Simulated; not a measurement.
# Lattice dynamics of KI (Pm-3m), part 4 of 4

Task: relax KI (Pm-3m), then find its harmonic phonons.

DFT LDA, scalar-relativistic, plane waves, PAW; PAW set soft_1.

So far, highest frequency on the path or at a solved wavevector (cm⁻¹): step 6 (the dispersion) 138. The relaxed cell has a = 4.121 Å (conventional setting).

## Step 7: The same by displaced supercells

Finite displacements in a 2×2×2 supercell give force constants from forces alone. They are exact at the wavevectors that the supercell holds, where they check the linear-response result.

The input, input.yaml:

```yaml
crystal:
  lattice:
    - [4.1212982308, 0.0, 0.0]
    - [0.0, 4.1212982308, 0.0]
    - [0.0, 0.0, 4.1212982308]
  atoms:
    - { symbol: K, position: [0.0, 0.0, 0.0] }
    - { symbol: I, position: [0.5, 0.5, 0.5] }
kpoints:
  mp_grid: { grid: [8, 8, 8] }
hamiltonian:
  xc: lda
  pseudopotentials: { kind: paw, paw: { folder: soft_1 }, xc_functional: pbe }
scf:
  occupations: { method: fixed }
output:
  eigenvalues: true
phonons:
  method: fd
  supercell: [2, 2, 2]
  temperatures: { t_max: 1000, t_step: 50 }
  qpath:
    path:
      - [[0.0, 0.0, 0.0], [0.0, 0.5, 0.0], [0.5, 0.5, 0.0], [0.0, 0.0, 0.0], [0.5, 0.5, 0.5], [0.0, 0.5, 0.0]]
      - [[0.5, 0.5, 0.5], [0.5, 0.5, 0.0]]
    npoints: 10
  non_analytic_term:
    high_frequency_dielectric_tensor: [[3.5745, 0.0, 0.0], [0.0, 3.5745, 0.0], [0.0, 0.0, 3.5745]]
    born_effective_charges:
      - { species: K, tensor: [[1.2233, 0.0, 0.0], [0.0, 1.2233, 0.0], [0.0, 0.0, 1.2233]] }
      - { species: I, tensor: [[-1.2233, 0.0, 0.0], [0.0, -1.2233, 0.0], [0.0, 0.0, -1.2233]] }
    source: "zone-centre run at this cell"
```

On the command line:

```
dft run input.yaml --threads 4 --pin off --max-ram 10240MiB --backend cpu --events-out ev --progress --plain --runs-dir out
```

Numbers of over 12 decimals in the logs are rounded to 6 here.

The log of the run:

```text
[...]
Crystal: 16 atoms, lattice volume = 560.005 Å³
Basis set: ecut = 420 eV, 11019 PW (Γ)
Bands: 125, of which v1, the nominal top of the filled ones, is band 104 counted from 1 (103 counted from 0)
Symmetry: 384 space group operations
k-points: 10 of 64
[...]
SCF iter   1: F=—  HF=-70840.904909 eV  |F-HF|=—  |Δ(HF+E_count)|=         —  Δρ=8.79e-8  dr2=4.07e-11  ethr=1.00e-12  ⟨swp⟩=3.0  Hψ=3173  notcnv=0
[...]
SCF iter   2: F=-70840.904909 eV  HF=-70840.904909 eV  |F-HF|=1.46e-11  |Δ(HF+E_count)|=    0.00e0  Δρ=5.19e-8  dr2=1.57e-11  ethr=1.00e-12  ⟨swp⟩=3.0  Hψ=2697  notcnv=0
SCF 1 converged in 2 iterations: F = -70840.904909 eV  dr2 = 1.57e-11
[...]
Symmetry: 6 space group operations
k-points: 13 of 64 (time reversal used)
[...]
SCF iter   1: F=—  HF=-70840.904914 eV  |F-HF|=—  |Δ(HF+E_count)|=         —  Δρ=4.98e-5  dr2=2.31e-5  ethr=3.00e-9  ⟨swp⟩=3.0  Hψ=5780  notcnv=0  defer=178
eigensolver tolerance schedule calibrated: the retry pair's looser diagonalisation under-reported the residual by θ = 0.73 (0.12/decade); ethr = c·dr2/N_el runs at the constant in force after the calibration composes with the one it found (an armed cap, an earlier calibration), c = 6.8e-2
SCF iter   2: F=—  HF=-70840.904906 eV  |F-HF|=—  |Δ(HF+E_count)|=   7.82e-6  Δρ=1.24e-5  dr2=2.01e-6  ethr=3.00e-9  ⟨swp⟩=2.4  Hψ=2286  notcnv=0  defer=176
[...]
SCF iter   7: F=-70840.904905 eV  HF=-70840.904905 eV  |F-HF|=1.46e-11  |Δ(HF+E_count)|=    0.00e0  Δρ=8.48e-9  dr2=3.32e-13  ethr=1.00e-12  ⟨swp⟩=6.0  Hψ=6625  notcnv=0
SCF 2 converged in 7 iterations: F = -70840.904905 eV  dr2 = 3.32e-13
[...]
SCF iter   7: F=-70840.904904 eV  HF=-70840.904904 eV  |F-HF|=0.00e0  |Δ(HF+E_count)|=  1.46e-11  Δρ=9.63e-9  dr2=5.72e-13  ethr=1.00e-12  ⟨swp⟩=5.9  Hψ=6669  notcnv=0
SCF 3 converged in 7 iterations: F = -70840.904904 eV  dr2 = 5.72e-13
SCF converged after 2 iterations
Free energy (F): -70840.904909 eV
[...]
Internal energy: -70840.904909 eV  (E = F + TS)
E sigma→0 (E₀):  -70840.904909 eV
Fermi energy:    4.893675 eV
[...]
--- Band table (eV; the first three rows and the last of 10) ---
  k-point 0: bands = [... 100 lower, 4.5055, 4.8937, 4.8937, 4.8937, 8.2159, 8.4264, 8.4264, 8.4264, ... 17 higher]
  k-point 1: bands = [... 100 lower, 4.5569, 4.5569, 4.8305, 4.8305, 8.6138, 8.6363, 8.7541, 8.7541, ... 17 higher]
  k-point 2: bands = [... 100 lower, 4.6879, 4.6879, 4.6879, 4.6879, 9.2151, 9.2151, 9.2894, 9.2894, ... 17 higher]
  k-point 9: bands = [... 100 lower, 3.4881, 3.4881, 3.4881, 3.4881, 10.8100, 10.8100, 10.8100, 10.8100, ... 17 higher]
--- Phonons: 2 displaced members + reference (amplitude 0.0025 Å, Σ member SCF iterations 14) ---
  symmetry images taken by strict's conditions (phonons.symmetry_images: auto; settled by no image being taken that strict refuses)
  ASR residual: 1.935e-4 → 0.000e0 eV/Å²; symmetrization residual: 2.351e-5 eV/Å²
  largest component of a force at the reference: 1.0e-28 eV/Å
  ASR residual per site (eV/Å²): 1.94e-4 4.97e-5
  Γ frequencies (cm⁻¹): 0.00 0.00 0.00 88.11 88.11 88.11
[...]
```

Run time: 23 s. Hardware: 4 threads of Intel Xeon Platinum 8488C (Sapphire Rapids), shared host; peak memory 1.9 GiB.

This step gave:

```yaml
atoms_in_the_supercell: 16
sum_rule_residual_before_enforcement: 1.94e-4 eV/Å²
highest_optical_mode_at_the_zone_centre_no_lo_to_term: 88.11 cm⁻¹
lowest_optical_zone_centre_mode: 88.11 cm⁻¹
```

Interpolated from a 2×2×2 supercell, rough between the solved points, with the LO-TO term (at Γ the limit along the path; where Γ stands inside the path, tables give the limit on arrival). The phonon branches at the labelled points (cm⁻¹):

```
    point  branch 1  branch 2  branch 3  branch 4  branch 5  branch 6
        Γ         0         0         0        88        88       133
  halfway        24        24        57        82        82       135
        X        38        38        73        73        82       138
  halfway        33        58        71        72        95       122
        M        28        66        66        70       108       108
  halfway        28        46        65        77       102       117
        Γ         0         0         0        88        88       133
  halfway        49        49        66        95        95       107
        R        72        72        72       102       102       102
  halfway        55        56        69        86        96       113
        X        38        38        73        73        82       138
jump to R        72        72        72       102       102       102
  halfway        54        68        68        88       106       106
        M        28        66        66        70       108       108
```

The phonon branches as a text plot (rows in cm⁻¹):

```
    135 |*********               **                     **
    129 |         **           **  **                  *
    123 |                     *                       *
    117 |           *        *       **              *
    112 |            **   ***          *            *
    106 |            ********           *****    ***       ******
    100 |           *        **            *********      *
     95 |                      *     ******       * **     **
     89 |**       **            *****              ** *      *
     83 |  **  ***            **                     * ***
     77 |    **   *          *                        **      *
     72 |     ***************                ****************  **
     66 |    *       ****    *          *****    **        * ****
     60 |           *    **            *           *        *
     54 |   *      *       ** *          **         *        *
     49 |         *          *       ** *            **
     43 |                      *       *              **      *
     37 |  *   *****          *     *                   **     *
     32 |     *     ***  ****  **    **                         *
     26 | * **         **    **
     20 |                      **  **
     14 |* *                    **
      9 | *                      * *
      3 |*                        *
         Γ      X      M          Γ            R        X|R     M
```

Tetrahedra on a 16×16×16 mesh, mean over bins of 2 cm-1. Interpolated from a 2×2×2 supercell, rough between the solved points. The phonon density of states by wavenumber; read off at these points:

```
wavenumber (cm⁻¹)  phonon density of states (1/cm⁻¹/cell)
              1.0                                  2.0e-5
              5.0                                  3.0e-4
             11.0                                 0.00193
             15.0                                 0.00436
             19.0                                 0.00783
             25.0                                  0.0155
             29.0                                   0.029
             33.0                                  0.0618
             37.0                                  0.0639
             39.0                                  0.0558
             43.0                                  0.0472
             47.0                                  0.0454
             53.0                                  0.0454
             57.0                                  0.0482
             61.0                                  0.0552
             67.0                                  0.0994
             69.0                                   0.180
             71.0                                   0.126
             77.0                                  0.0589
             81.0                                  0.0601
             85.0                                  0.0614
             91.0                                  0.0507
             95.0                                  0.0528
             99.0                                  0.0595
            105.0                                  0.0718
            109.0                                  0.0566
            113.0                                  0.0368
            119.0                                  0.0283
            123.0                                  0.0263
            127.0                                  0.0253
            133.0                                  0.0190
            137.0                                  0.0033
```

At Γ the two methods differ by at most 0.0 cm⁻¹.

## Step 8: Results

```yaml
space_group_after_relaxation_within_0p01_a: Pm-3m
volume_per_atom: 35.0 Å³
gap_on_the_k_mesh: 3.32 eV
highest_optical_mode_at_the_zone_centre_no_lo_to_term: 88.1 cm⁻¹
top_of_the_zone_centre_spectrum_with_the_field: 133 cm⁻¹
lowest_optical_zone_centre_mode: 88.1 cm⁻¹
mean_high_frequency_dielectric_constant: 3.57
mean_static_dielectric_constant: 8.11
largest_born_charge_third_of_the_trace: 1.22 e
lowest_mode_on_the_q_mesh_acoustic_modes_at_gamma_apart: 24.1 cm⁻¹
highest_frequency_on_the_path_or_at_a_solved_wavevector: 138 cm⁻¹
zero_point_energy_per_atom: 14.1 meV
heat_capacity_at_300_k: 24.6 J/(mol atoms K)
vibrational_entropy_at_300_k: 52.2 J/(mol atoms K)
debye_temperature_second_moment: 149 K
imaginary_modes_on_the_4x4x4_q_mesh: none
```

What this shows: The structure is a minimum as far as tested: no mode is imaginary at the 10 irreducible wavevectors of the 4×4×4 mesh, and the softest away from the acoustic zeros lies at 24 cm⁻¹. Without the field, the optical modes at Γ form one degenerate level at 88 cm⁻¹. The highest mode in this list at Γ, 88.1 cm⁻¹, is mostly motion of K (76 % of the kinetic energy). With the macroscopic field of the longitudinal modes the top of the zone-centre spectrum lies at 133 cm⁻¹, against 88 cm⁻¹ without it. Lattice motion raises the mean dielectric constant from 3.575 to 8.107. The strongest infrared line is at 88 cm⁻¹. Finite displacements and linear response differ by 0.0 cm⁻¹ in the highest zone-centre mode. Spin-orbit coupling is left out, which can matter for the heavy elements here. The PAW files were made for PBE and serve the other functionals too. These are harmonic frequencies at zero temperature: anharmonic shifts, linewidths and thermal expansion are left out.

[Logs are printed without paths, hosts, clocks, repeated set-up lines and the standing remarks that a program may print on its own settings, such as how far it seeks lower states.]

[Hosts, paths, dates, database ids (printed as entryN), source tags and the programs' standing remarks are cut or masked in the printed files.]
